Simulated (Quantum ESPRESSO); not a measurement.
## GdCd: parallel and opposed starts

Wanted: the moments of GdCd and the energy of each order that was tried.

Calculated with Quantum ESPRESSO 7.5; PBE; plane waves with SSSP 1.3 efficiency PBE potentials, no spin-orbit coupling.

Report form: the programs' logs are mostly left out.

## 1. The structure

Symmetry: Pm-3m, No. 221, cubic system. The conventional cell has a = 3.760 Å, b = 3.760 Å, c = 3.760 Å, α = 90.00°, β = 90.00°, γ = 90.00°. Nearest to Gd lie 8 Cd at 3.26 Å. Nearest to Cd lie 8 Gd at 3.26 Å. Farther neighbours are not listed.

The cell comes from Materials Project 2023-11-01, a database of computed structures, and need not be the stable phase.

## 2. Start 1: ferro +

The signs are those of the starting moments on the seeded atoms, the atoms that are given a moment.

ASE passes magmoms on as starting_magnetization. pw.x reads values of 1 or more as Bohr magnetons; where all are smaller, it reads them as fractions of the valence charge.

Input file pw.py:

```python
from ase import Atoms
from ase.calculators.espresso import Espresso, EspressoProfile

atoms = Atoms(['Gd', 'Cd'],
    cell=[[3.75958674, 0.0, 0.0],
         [0.0, 3.75958674, 0.0],
         [0.0, 0.0, 3.75958674]],
    scaled_positions=[[0.5, 0.5, 0.5],
         [0.0, 0.0, 0.0]],
    pbc=True,
    magmoms=[7.0, 0.0])
input_data = {
    'control': {'calculation': 'scf', 'prefix': 'pwscf', 'outdir': './tmp', 'disk_io': 'nowf'},
    'system': {'ecutwfc': 60.0, 'ecutrho': 480.0, 'nbnd': 25, 'occupations': 'smearing', 'smearing': 'fd', 'degauss': 0.00367493, 'nspin': 2},
    'electrons': {'conv_thr': 4e-09, 'electron_maxstep': 150, 'mixing_beta': 0.3},
}
atoms.calc = Espresso(
    profile=EspressoProfile(command='mpirun -n 2 pw.x -nk 2', pseudo_dir='pseudo'),
    pseudopotentials={'Gd': 'Gd.paw.z_18.atompaw.wentzcovitch.v1.2.upf', 'Cd': 'Cd.pbe-dn-rrkjus_psl.0.3.1.UPF'},
    input_data=input_data,
    kpts=(8, 8, 8),
    koffset=(0, 0, 0))
atoms.get_potential_energy()
energy = atoms.calc.results['free_energy']
print(f'free energy: {energy:.6f} eV')
print('site moments (muB):', atoms.get_magnetic_moments().round(3))
```

Started as:

```console
OMP_NUM_THREADS=1 python3 pw.py > pw.log
```

Wall time 4 min (2 MPI ranks of Arm Neoverse V2, shared host); peak memory 0.88 GiB.

Residual by cycle:

cycle, log10 residual and a bar from the least value:
```
        1        1.2 ##############################
        5        0.9 ############################
       10        0.8 ###########################
       14       -0.1 ####################
       18        0.2 #######################
       22        0.8 ###########################
       27        0.5 #########################
       31        0.7 ##########################
       35        0.6 ##########################
       39       -0.4 ##################
       44       -0.9 ###############
       48       -2.9
```

The run was cut off at its time limit.

After 48 cycles the residual stands at 0.0013.

## 3. Start 2: antiferro q=(0,0,1/2) +−

The cell is doubled to 4 atoms to hold this order. The wavevector q is in fractions of the reciprocal vectors of the crystal's primitive cell, as the cells of these inputs are built from it; moments change sign between cells as cos(2π q·R).

Input file pw.py:

```python
from ase import Atoms
from ase.calculators.espresso import Espresso, EspressoProfile

atoms = Atoms(['Gd', 'Gd', 'Cd', 'Cd'],
    cell=[[3.75958674, 0.0, 0.0],
         [0.0, 3.75958674, 0.0],
         [0.0, 0.0, 7.51917348]],
    scaled_positions=[[0.5, 0.5, 0.25],
         [0.5, 0.5, 0.75],
         [0.0, 0.0, 0.0],
         [0.0, 0.0, 0.5]],
    pbc=True,
    magmoms=[7.0, -7.0, 0.0, 0.0])
input_data = {
    'control': {'calculation': 'scf', 'prefix': 'pwscf', 'outdir': './tmp', 'disk_io': 'nowf'},
    'system': {'ecutwfc': 60.0, 'ecutrho': 480.0, 'nbnd': 39, 'occupations': 'smearing', 'smearing': 'fd', 'degauss': 0.00367493, 'nspin': 2},
    'electrons': {'conv_thr': 8e-09, 'electron_maxstep': 150, 'mixing_beta': 0.3},
}
atoms.calc = Espresso(
    profile=EspressoProfile(command='mpirun -n 2 pw.x -nk 2', pseudo_dir='pseudo'),
    pseudopotentials={'Gd': 'Gd.paw.z_18.atompaw.wentzcovitch.v1.2.upf', 'Cd': 'Cd.pbe-dn-rrkjus_psl.0.3.1.UPF'},
    input_data=input_data,
    kpts=(8, 8, 4),
    koffset=(0, 0, 0))
atoms.get_potential_energy()
energy = atoms.calc.results['free_energy']
print(f'free energy: {energy:.6f} eV')
print('site moments (muB):', atoms.get_magnetic_moments().round(3))
```

Input file espresso.pwi:

```
&CONTROL
   calculation      = 'scf'
   outdir           = './tmp'
   prefix           = 'pwscf'
   disk_io          = 'nowf'
   pseudo_dir       = 'pseudo'
/
&SYSTEM
   nbnd             = 39
   ecutwfc          = 60.0
   ecutrho          = 480.0
   occupations      = 'smearing'
   degauss          = 0.00367493
   smearing         = 'fd'
   nspin            = 2
   starting_magnetization(1) = 7.0
   starting_magnetization(2) = -7.0
   starting_magnetization(3) = 0.0
   ntyp             = 3
   nat              = 4
   ibrav            = 0
/
&ELECTRONS
   electron_maxstep = 150
   conv_thr         = 8e-09
   mixing_beta      = 0.3
/
&IONS
/
&CELL
/
&FCP
/
&RISM
/
ATOMIC_SPECIES
Gd  157.25 Gd.paw.z_18.atompaw.wentzcovitch.v1.2.upf
Gd1 157.25 Gd.paw.z_18.atompaw.wentzcovitch.v1.2.upf
Cd  112.414 Cd.pbe-dn-rrkjus_psl.0.3.1.UPF

K_POINTS automatic
8 8 4  0 0 0

CELL_PARAMETERS angstrom
3.75958674000000 0.00000000000000 0.00000000000000
0.00000000000000 3.75958674000000 0.00000000000000
0.00000000000000 0.00000000000000 7.51917348000000

ATOMIC_POSITIONS angstrom
Gd  1.8797933700 1.8797933700 1.8797933700  
Gd1 1.8797933700 1.8797933700 5.6393801100  
Cd  0.0000000000 0.0000000000 0.0000000000  
Cd  0.0000000000 0.0000000000 3.7595867400
```

Started as:

```console
OMP_NUM_THREADS=1 python3 pw.py > pw.log
```

The job ended after 12 min (2 MPI ranks; peak memory 1.7 GiB).

Residual by cycle:

cycle, log10 residual and a bar from the least value:
```
        1        1.8 ##############################
        4        1.2 ############################
        7        1.5 #############################
       10        0.5 #########################
       13       -0.1 #######################
       16       -1.1 ###################
       19        0.0 #######################
       22        0.0 #######################
       25       -1.9 ################
       28       -2.8 #############
       31       -5.0 #####
       34       -6.3
```

The run was cut off at its time limit.

After 34 cycles the residual stands at 5.4e-7.

## 4. Run 3 (antiferro q=(1/2,1/2,1/2) +−)

This order needs a doubled cell of 4 atoms.

pw.py: that of step 3 with these lines changed.

```diff
@@ -4,9 +4,9 @@
 atoms = Atoms(['Gd', 'Gd', 'Cd', 'Cd'],
-    cell=[[3.75958674, 0.0, 0.0],
-         [0.0, 3.75958674, 0.0],
-         [0.0, 0.0, 7.51917348]],
-    scaled_positions=[[0.5, 0.5, 0.25],
-         [0.5, 0.5, 0.75],
+    cell=[[7.51917348, 0.0, 0.0],
+         [3.75958674, 3.75958674, 0.0],
+         [3.75958674, 0.0, 3.75958674]],
+    scaled_positions=[[0.75, 0.5, 0.5],
+         [0.25, 0.5, 0.5],
          [0.0, 0.0, 0.0],
-         [0.0, 0.0, 0.5]],
+         [0.5, 0.0, 0.0]],
     pbc=True,
@@ -22,3 +22,3 @@
     input_data=input_data,
-    kpts=(8, 8, 4),
+    kpts=(4, 8, 8),
     koffset=(0, 0, 0))
```

Started as:

```console
OMP_NUM_THREADS=1 python3 pw.py > pw.log
```

Wall time 10 min (2 MPI ranks); peak memory 1.6 GiB; 21 min of CPU time.

Spin moment in the atom's sphere by atom:

```tsv
atom	spin moment in the atom's sphere (μB)
Gd1	7.04
Gd2	-7.02
Cd3	0.00
Cd4	0.00
```

Read from the output:

- smearing term TS: 0.05010 eV
- magnetization: 0.03 μB
- absolute magnetization: 14.35 μB
- final state: antiferromagnetic

## 5. Run 4 (antiferro q=(0,1/2,1/2) +−)

The cell is doubled to 4 atoms to hold this order.

pw.py: that of step 4 with these lines changed.

```diff
@@ -4,9 +4,9 @@
 atoms = Atoms(['Gd', 'Gd', 'Cd', 'Cd'],
-    cell=[[7.51917348, 0.0, 0.0],
-         [3.75958674, 3.75958674, 0.0],
-         [3.75958674, 0.0, 3.75958674]],
-    scaled_positions=[[0.75, 0.5, 0.5],
-         [0.25, 0.5, 0.5],
+    cell=[[3.75958674, 0.0, 0.0],
+         [0.0, 7.51917348, 0.0],
+         [0.0, 3.75958674, 3.75958674]],
+    scaled_positions=[[0.5, 0.0, 0.5],
+         [0.5, 0.5, 0.5],
          [0.0, 0.0, 0.0],
-         [0.5, 0.0, 0.0]],
+         [0.0, 0.5, 0.0]],
     pbc=True,
@@ -22,3 +22,3 @@
     input_data=input_data,
-    kpts=(4, 8, 8),
+    kpts=(8, 4, 8),
     koffset=(0, 0, 0))
```

Started as:

```console
OMP_NUM_THREADS=1 python3 pw.py > pw.log
```

The job ended after 16 min (2 MPI ranks; peak memory 1.8 GiB).

Numbers from this step:

```yaml
smearing_term_ts: 0.05598 eV
magnetization: -0.018 μB
absolute_magnetization: 14.74 μB
final_state: antiferromagnetic
largest_moment: 7.107 μB
```

## 6. Run 5, typed as no spin polarisation

Input file pw.py:

```python
from ase import Atoms
from ase.calculators.espresso import Espresso, EspressoProfile

atoms = Atoms(['Gd', 'Cd'],
    cell=[[3.75958674, 0.0, 0.0],
         [0.0, 3.75958674, 0.0],
         [0.0, 0.0, 3.75958674]],
    scaled_positions=[[0.5, 0.5, 0.5],
         [0.0, 0.0, 0.0]],
    pbc=True)
input_data = {
    'control': {'calculation': 'scf', 'prefix': 'pwscf', 'outdir': './tmp', 'disk_io': 'nowf'},
    'system': {'ecutwfc': 60.0, 'ecutrho': 480.0, 'nbnd': 22, 'occupations': 'smearing', 'smearing': 'fd', 'degauss': 0.00367493},
    'electrons': {'conv_thr': 4e-09, 'electron_maxstep': 150, 'mixing_beta': 0.3},
}
atoms.calc = Espresso(
    profile=EspressoProfile(command='mpirun -n 2 pw.x -nk 2', pseudo_dir='pseudo'),
    pseudopotentials={'Gd': 'Gd.paw.z_18.atompaw.wentzcovitch.v1.2.upf', 'Cd': 'Cd.pbe-dn-rrkjus_psl.0.3.1.UPF'},
    input_data=input_data,
    kpts=(8, 8, 8),
    koffset=(0, 0, 0))
atoms.get_potential_energy()
energy = atoms.calc.results['free_energy']
print(f'free energy: {energy:.6f} eV')
```

Started as:

```console
OMP_NUM_THREADS=1 python3 pw.py > pw.log
```

Elapsed: 69 s, on 2 MPI ranks; peak memory 0.82 GiB; 2.3 min of CPU time.

Read from the output:

* smearing term TS: 0.2456 eV
* final state: non-magnetic (no spin polarisation)

## 7. A faulty input

As a test, an input with a fault in it is run.

Input file pw.in:

```
&CONTROL
  calculation = 'scf'
  prefix = 'pwscf'
  outdir = './tmp'
  pseudo_dir = './pseudo'
  disk_io = 'nowf'
/
&SYSTEM
  ibrav = 0
  nat = 2
  ntyp = 2
  ecutwfc = 60
  ecutrho = 480
  nbnd = 25
  occupations = 'smearing'
  smearing = 'fd'
  degauss = 0.00367493
  nspin = 2
  starting_magnetization(1) = 0.3889
  starting_magnetization(2) = 0
/
&ELECTRONS
  conv_thr = 4d-09
  electron_maxstep = 100
  mixing_beta = 0.3
/
ATOMIC_SPECIES
Gd    157.2500 Gd.paw.z_18.atompaw.wentzcovitch.v1.2.upf
Cd    112.4140 Cd.pbe-dn-rrkjus_psl.0.3.1.UPF
CELL_PARAMETERS angstrom
   3.7595867400    0.0000000000    0.0000000000
   0.0000000000    3.7595867400    0.0000000000
   0.0000000000    0.0000000000    3.7595867400
ATOMIC_POSITIONS crystal
Gd      0.5000000000    0.5000000000    0.5000000000
Cd      0.0000000000    0.0000000000    0.0000000000
K_POINTS automatic
0 8 8 0 0 0
```

Started as:

```console
OMP_NUM_THREADS=1 mpirun -n 2 pw.x -nk 2 -in pw.in > pw.out
```

Wall time 0.5 s (2 MPI ranks); peak memory 0.05 GiB.

The program refused the input before any cycle.

The program's message: “card_kpoints (1): invalid values for nk1, nk2, nk3”

The fault put into the input: a mesh with a zero.

## 8. Energies of the orders

An order is kept where moments of 0.15 μB or more survive with the typed signs; meshes match where a doubled cell samples the same k points as the first cell.

Orders:

```tsv
start	final state	typed order kept	energy over the lowest (meV a seeded atom)	largest site moment (μB)	net moment (μB a cell of the first run)	mesh matched	CPU time (s)
antiferro q=(1/2,1/2,1/2) +-	antiferromagnetic	yes	7.463	7.036	0.01491	yes	1235
antiferro q=(0,1/2,1/2) +-	antiferromagnetic	yes	0	7.107	0.009172	yes	1927
no spin polarisation	non-magnetic	-	7294	0	0	yes	137.3
```

## 9. What came out

```json
{
 "lowest state found": "antiferromagnetic (from antiferro q=(0,1/2,1/2) +-)",
 "largest site moment": "7.11 μB",
 "next state with moments": "antiferromagnetic, 7.46 meV a seeded atom higher",
 "state without moments": "7294 meV a seeded atom higher"
}
```

Forming the moments gains more than four times the spread of the orders, as local moments do. The smearing terms TS of the orders run from 25 to 28 meV a seeded atom, so the differences would change at a smaller width: an order with a larger TS is lowered more by the smearing. This is the lowest of 3 collinear or spinless starts, no proof of the ground state. 2 further starts did not converge. The 4f shell is half filled, so the spin-only picture is fair. Without a U the 4f states are treated as itinerant, which they seldom are.

[Logs and program files are shortened in this print: banners, set-up blocks, solver, clock and traceback lines can be left out without a mark of their own.]

[Logs are printed without paths, hosts, clocks, repeated set-up lines and the standing remarks that a program may print on its own settings, such as how far it seeks lower states.]

[Hosts, paths, dates, database ids (printed as entryN), source tags and the programs' standing remarks are cut or masked in the printed files.]

[Where a cell is said to come from a database of computed structures, the database is the Materials Project.]
